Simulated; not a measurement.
# F_O in ZrO2 (P2_1/c): charge-transition levels and formation energies

Aim: at which Fermi levels does F_O in ZrO2 (P2_1/c) change its charge? The model is a cell of 96 host atoms with 1 O taken out and 1 F put in.

Calculated with an electronic-structure code; place-levels on r2SCAN runs: charge-transition levels and formation energies with image-charge correction and potential alignment at the atomic sites; PAW set soft_1.

## (1) The structure

The cell holds 96 atoms: 32 Zr, 63 O and 1 F. Cell: a = 10.304 Å, b = 10.454 Å, c = 10.658 Å, α = 90.0°, β = 99.4°, γ = 90.0°. It derives from ZrO2 (space group P2_1/c). Nearest the centre at fractional (0.465, 0.417, 0.578): F24 at 0.00 Å, Zr14 at 2.05 Å, Zr88 at 2.07 Å, Zr1 at 2.16 Å, O10 at 2.55 Å, O77 at 2.58 Å, O23 at 2.80 Å, O11 at 2.80 Å.

The host's dielectric constants go in as inputs: principal values (4.99, 5.46, 5.48) for the electrons alone, principal values (17.55, 22.75, 24.92) with the ions, computed on the host (DFPT, PBEsol, on the r2SCAN cell), and a cell off the functional's own equilibrium shifts the ionic part.

The cell's shortest repeat is 10.3 Å.

## (2) The runs of each charge state

A transition level is the Fermi level at which two charge states cost the same, so each charge needs its own total energy, at its own relaxed structure.

Each atom starts 0.05 Å or so off its site in a random direction. Forces are taken at one point at (¼, ¼, ¼). The cell holds 1 electron more than the neutral one, with a uniform background that keeps it neutral on the whole.

The sampling was tested on the host first: at the k-points planned (1x1x1 shifted 0.25 0.25 0.25) its energy lies 0.000 eV an atom from the dense-mesh value, under the bound of 0.02 eV set for this test; that bounds the host's error, not the defect's.

One state's input; the others differ in charge, spin, start and seed, and in occupations where the table says so.

The input, qm1.relax/input.yaml:

```yaml
crystal:
  lattice:
    - [10.30448712, 0.0, 0.00352834]
    - [0.0, 10.45403705, 0.0]
    - [-1.74354127, 0.0, 10.51483505]
  atoms:
    - { symbol: Zr, position: [0.36192815, 0.47894413, 0.39512011] }
    - { symbol: Zr, position: [0.36192815, 0.27105587, 0.14512011] }
[... 7 atom lines left out ...]
    - { symbol: O, position: [0.22480158, 0.37131398, 0.48895345] }
    - { symbol: O, position: [0.4653976, 0.33315554, 0.32798761] }
[... 1 atom line left out ...]
    - { symbol: Zr, position: [0.36192815, 0.47894413, 0.89512011] }
    - { symbol: Zr, position: [0.36192815, 0.27105587, 0.64512011] }
[... 4 atom lines left out ...]
    - { symbol: O, position: [0.27519842, 0.12868602, 0.51104655] }
    - { symbol: O, position: [0.22480158, 0.37868602, 0.73895345] }
[... 2 atom lines left out ...]
    - { symbol: O, position: [0.4653976, 0.33315554, 0.82798761] }
    - { symbol: F, position: [0.4653976, 0.41684446, 0.57798761] }
[... 15 atom lines left out ...]
    - { symbol: Zr, position: [0.13807185, 0.52105587, 0.60487989] }
[... 2 atom lines left out ...]
    - { symbol: O, position: [0.27519842, 0.62868602, 0.51104655] }
[... 1 atom line left out ...]
    - { symbol: O, position: [0.27519842, 0.62131398, 0.76104655] }
[... 5 atom lines left out ...]
    - { symbol: Zr, position: [0.63807185, 0.22894413, 0.35487989] }
[... 6 atom lines left out ...]
    - { symbol: O, position: [0.72480158, 0.37131398, 0.48895345] }
[... 4 atom lines left out ...]
    - { symbol: Zr, position: [0.63807185, 0.22894413, 0.85487989] }
[... 2 atom lines left out ...]
    - { symbol: O, position: [0.5346024, 0.16684446, 0.67201239] }
[... 1 atom line left out ...]
    - { symbol: O, position: [0.72480158, 0.37868602, 0.73895345] }
[... 8 atom lines left out ...]
    - { symbol: O, position: [0.5346024, 0.58315554, 0.42201239] }
[... 10 atom lines left out ...]
    - { symbol: Zr, position: [0.63807185, 0.52105587, 0.60487989] }
[... 1 atom line left out ...]
    - { symbol: O, position: [0.5346024, 0.66684446, 0.67201239] }
[... 5 atom lines left out ...]
    - { symbol: O, position: [0.9653976, 0.91684446, 0.57798761] }
  host:
    repeats: [2, 2, 2]
    atoms:
      - { symbol: Zr, position: [0.7238563, 0.95788826, 0.79024022] }
      - { symbol: Zr, position: [0.7238563, 0.54211174, 0.29024022] }
      # ... 10 more atoms of the perfect host
total_charge: -1
basis:
  ecutwfc: 500
  xc_grid: 2
hamiltonian:
  xc: r2scan
  pseudopotentials: { kind: paw, paw: { folder: soft_1 } }
kpoints:
  mp_grid: { grid: [1, 1, 1], shift: [0.25, 0.25, 0.25] }
scf:
  occupations: { method: fixed }
  max_iter: 80
output:
  forces: true
  charged_corrections:
    epsilon: [[5.41, 0.0, 0.17], [0.0, 5.46, 0.0], [0.17, 0.0, 5.06]]
    static_epsilon: [[24.57, 0.0, 1.56], [0.0, 22.75, 0.0], [1.56, 0.0, 17.9]]
    defect_position: [0.465398, 0.416844, 0.577988]
relax:
  f_tol: 0.02
  max_steps: 80
  random_displacement: { amplitude: 0.05, seed: 4621 }
checkpoint:
  write: "../qm1.relax.run"
  compress: false
  write_wavefunctions: true
  write_every: 100000
```

On the command line:

```
dft run input.yaml --threads 4 --pin off --max-ram 15073MiB --backend cpu --events-out ev --progress --plain --runs-dir out
```

Defect states can disperse in a cell of this size, so the energy is taken again at a 2×2×2 shifted mesh, on the relaxed structure.

The run of this state that the levels use, under r2SCAN:

The input, qm1.point/input.yaml:

```yaml
crystal:
  checkpoint: "../qm1.relax.run"
  host: checkpoint
total_charge: -1
basis:
  ecutwfc: 500
  xc_grid: 2
hamiltonian:
  xc: r2scan
  pseudopotentials: { kind: paw, paw: { folder: soft_1 } }
kpoints:
  mp_grid: { grid: [2, 2, 2], shift: [0.5, 0.5, 0.5] }
scf:
  occupations: { method: fermi_dirac, width: 0.01 }
  max_iter: 80
output:
  forces: true
  eigenvalues: true
  charged_corrections:
    epsilon: [[5.41, 0.0, 0.17], [0.0, 5.46, 0.0], [0.17, 0.0, 5.06]]
    static_epsilon: [[24.57, 0.0, 1.56], [0.0, 22.75, 0.0], [1.56, 0.0, 17.9]]
    defect_position: [0.465398, 0.416844, 0.577988]
  eigenstates: { localisation: true }
  populations: true
  band_densities: [{ bands: [v1, v1] }, { bands: [c1, c1] }]
  write_density: true
  write_potential: true
  volumetric_format: npy
checkpoint:
  read: "../qm1.relax.run"
  write: "../qm1.point.run"
  compress: false
  write_wavefunctions: false
  write_every: 100000
```

Relaxations under r2SCAN at one point at (¼, ¼, ¼); times on 4 threads of Arm Neoverse V2, shared host:

| charge | moment (μB) | occupations | outcome | steps | largest displacement against the far atoms (Å) | time |
| --- | --- | --- | --- | --- | --- | --- |
| −1 | 0 | fixed | converged | 7 | 0.15 | 6.1 min |
| 0 | 1 | fixed | converged | 6 | 0.15 | 13 min |
| +1 | 0 | fixed | converged | 7 | 0.14 | 6 min |
| −1 | 2 | fixed | converged | 7 | 0.15 | 17 min |

Single points under r2SCAN at a 2×2×2 shifted mesh; times on 4 threads of Arm Neoverse V2, shared host:

| charge | moment (μB) | occupations | outcome | time |
| --- | --- | --- | --- | --- |
| −1 | 0 | fermi-dirac | converged | 5.4 min |
| 0 | 1 | fermi-dirac | converged | 13 min |
| +1 | 0 | fermi-dirac | converged | 4.5 min |
| −1 | 2 | fermi-dirac | converged | 14 min |

Distances (Å) from F24 to the nearest atoms after relaxation with r2SCAN:

| charge | moment (μB) | 1. | 2. | 3. | 4. | 5. | 6. |
| --- | --- | --- | --- | --- | --- | --- | --- |
| −1 | 0 | Zr 2.17 | Zr 2.20 | Zr 2.31 | O 2.49 | O 2.56 | O 2.73 |
| −1 | 2 | Zr 2.17 | Zr 2.19 | Zr 2.31 | O 2.50 | O 2.56 | O 2.73 |
| 0 | 1 | Zr 2.17 | Zr 2.20 | Zr 2.30 | O 2.50 | O 2.56 | O 2.73 |
| +1 | 0 | Zr 2.17 | Zr 2.20 | Zr 2.30 | O 2.50 | O 2.56 | O 2.72 |

## (3) Levels against the band edges, r2SCAN

A charged cell interacts with its images and the background, and its potential has another zero than the host's. place-levels removes the first by a point-charge model, screened by the static dielectric constant since the ions have relaxed around the charge, and the second by comparing potentials at atoms far from the defect.

The host is a run of the defect-free crystal in the same cutoffs, grids and k-points, so that basis and sampling errors cancel in part in the differences. The host is run in a cell of 12 atoms on a matching mesh. Its band edges are searched through the zone by a band path, so the gap is smaller than, or equal to, that on the mesh. Chemical potentials are energies per atom of O (O2 molecule) and F (F2 molecule), run with the same functional and cutoff.

The input, levels.point.yaml:

```yaml
host:
  run: host.point.run
states: [qm1.point.run, q0_M1.point.run, qp1.point.run, qm1_M2.point.run]
geometry_from:
  qm1.point.run: qm1.relax.run
  q0_M1.point.run: q0_M1.relax.run
  qp1.point.run: qp1.relax.run
  qm1_M2.point.run: qm1_M2.relax.run
  host.point.run: host.relax.run
chemical_potentials:
  O:
    energy: -565.989614
    dataset: <sha256 of the dataset>
  F:
    energy: -806.862156
    dataset: "<sha256 of the dataset>"
epsilon:
  - [5.41, 0.0, 0.17]
  - [0.0, 5.46, 0.0]
  - [0.17, 0.0, 5.06]
static_epsilon:
  - [24.57, 0.0, 1.56]
  - [0.0, 22.75, 0.0]
  - [1.56, 0.0, 17.9]
vertical:
  - { from: qm1.point.run, to: qm1.point_neutral.run }
  - { from: qp1.point.run, to: qp1.point_neutral.run }
  - { from: qm1_M2.point.run, to: qm1_M2.point_neutral.run }
```

On the command line:

```
dft place-levels levels.point.yaml -- --threads 4 --pin off --max-ram 15073MiB
```

Numbers of over 12 decimals in the logs are rounded to 6 here.

What it wrote:

```text
[... repeated set-up lines and file paths are left out, and long positions are rounded to six places ...]
(+1/0) 4.158 eV above the valence edge, 0.000 eV under the conduction edge
(0/-1) 4.197 eV above the valence edge (+4.284 eV without the band-filling correction), in the conduction band
formation energy of charge +1: -3.115 eV with the Fermi level at the valence edge
formation energy of charge 0: +1.043 eV with the Fermi level at the valence edge
formation energy of charge -1: +5.240 eV with the Fermi level at the valence edge
vertical -1 to 0: no energy, since no alignment is typed
  the change from vertical[0].from (qm1.point.run) to vertical[0].to (qm1.point_neutral.run): by its potential at epsilon [[5.41, 0, 0.17], [0, 5.46, 0], [0.17, 0, 5.06]] it stands at 0.147 0.492 0.691, with an rms radius of about 7.3 Å (4.4 4.7 3.3 Å across [...]
vertical +1 to 0: no energy, since no alignment is typed
  the change from vertical[1].from (qp1.point.run) to vertical[1].to (qp1.point_neutral.run): by its potential at epsilon [[5.41, 0, 0.17], [0, 5.46, 0], [0.17, 0, 5.06]] it stands at 0.168 0.401 0.672, with an rms radius of about 7.3 Å (4.8 4.4 3.3 Å across [...]
vertical -1 to 0: no energy, since no alignment is typed
  the change from vertical[2].from (qm1_M2.point.run) to vertical[2].to (qm1_M2.point_neutral.run): by its potential at epsilon [[5.41, 0, 0.17], [0, 5.46, 0], [0.17, 0, 5.06]] it stands at 0.894 0.543 0.197, with an rms radius of about 6.9 Å (4.3 4.2 3.4 Å [...]
  edges by r2scan, gap 4.159 eV; the host is sampled to repeats of 27.12 Å
  the defect's cells are sampled to repeats of 27.12 Å, like sampling
  charge +1: -171078.2789 eV with its correction of +0.080 eV, at epsilon [[24.57, 0, 1.56], [0, 22.75, 0], [1.56, 0, 17.9]], aligned at sites: -0.0107 eV, mean over 49 atomic sites at or beyond 5.15 Å from the defect at [0.4654, 0.4168, 0.5780], with [...]
  charge 0: +0.000 eV for its dipole among its images, +0.000 omitted
  charge -1: -171049.7874 eV with its correction of +0.016 eV, at epsilon [[24.57, 0, 1.56], [0, 22.75, 0], [1.56, 0, 17.9]], aligned at sites: +0.0742 eV, mean over 49 atomic sites at or beyond 5.15 Å from the defect at [0.4654, 0.4168, 0.5780], with [...]
  charge -1: states[3] (qm1_M2.point.run) stands 0.067 eV higher, with a moment of 2.00 μB against 0.00
  states[3] (qm1_M2.point.run): levels filled in part (TS 0.001 eV): its energy is of no whole electron's
  of states[2] (qp1.point.run): it parts from the run at its places by a charge that spreads by about 4.8 Å along one vector (1.8 Å or more is wide), by its potential at epsilon [[5.41, 0, 0.17], [0, 5.46, 0], [0.17, 0, 5.06]], taken for that of held ions [...]
  of states[1] (q0_M1.point.run): stability_check_not_made
  of states[0] (qm1.point.run): it parts from the run at its places by a charge that spreads by about 4.7 Å along one vector (1.8 Å or more is wide), by its potential at epsilon [[5.41, 0, 0.17], [0, 5.46, 0], [0.17, 0, 5.06]], taken for that of held ions [...]
  of states[3] (qm1_M2.point.run): it parts from the run at its places by a charge that spreads by about 4.3 Å along one vector (1.8 Å or more is wide), by its potential at epsilon [[5.41, 0, 0.17], [0, 5.46, 0], [0.17, 0, 5.06]], taken for that of held ions [...]
  of vertical[0].from (qm1.point.run): its displacements don't fall off away from the defect: farther atoms stand 0.014 Å off the host's places. [...]
  of vertical[0].to (qm1.point_neutral.run): its displacements don't fall off away from the defect: farther atoms stand 0.014 Å off the host's places. [...]
  of vertical[1].from (qp1.point.run): it parts from the run at its places by a charge that spreads by about 4.8 Å along one vector (1.8 Å or more is wide), by its potential at epsilon [[5.41, 0, 0.17], [0, 5.46, 0], [0.17, 0, 5.06]], taken for that of held [...]
  of vertical[1].to (qp1.point_neutral.run): stability_check_not_made
  vertical[2].from (qm1_M2.point.run): levels filled in part (TS 0.001 eV): its energy is of no whole electron's
  of vertical[2].from (qm1_M2.point.run): its displacements don't fall off away from the defect: farther atoms stand 0.017 Å off the host's places. [...]
  of vertical[2].to (qm1_M2.point_neutral.run): its displacements don't fall off away from the defect: farther atoms stand 0.017 Å off the host's places. [...]
```

Run time: 0.46 s. Hardware: 4 threads of Arm Neoverse V2, shared host.

(Part 1 of 2 ends here.)

[Logs are printed without paths, hosts, clocks, repeated set-up lines and the standing remarks that a program may print on its own settings, such as how far it seeks lower states.]

[Hosts, paths, dates, database ids (printed as entryN), source tags and the programs' standing remarks are cut or masked in the printed files.]

[Where a table of states has a column of steps, it counts the stored structures, which are thinned; the runs took as many ionic steps or more.]

[A defect's name tells the site on which it was built; relaxed atoms can leave that site.]

[For some hosts the program warned that the k-mesh of the response run may be too coarse for force constants and the static dielectric constant; such warnings are not shown here.]
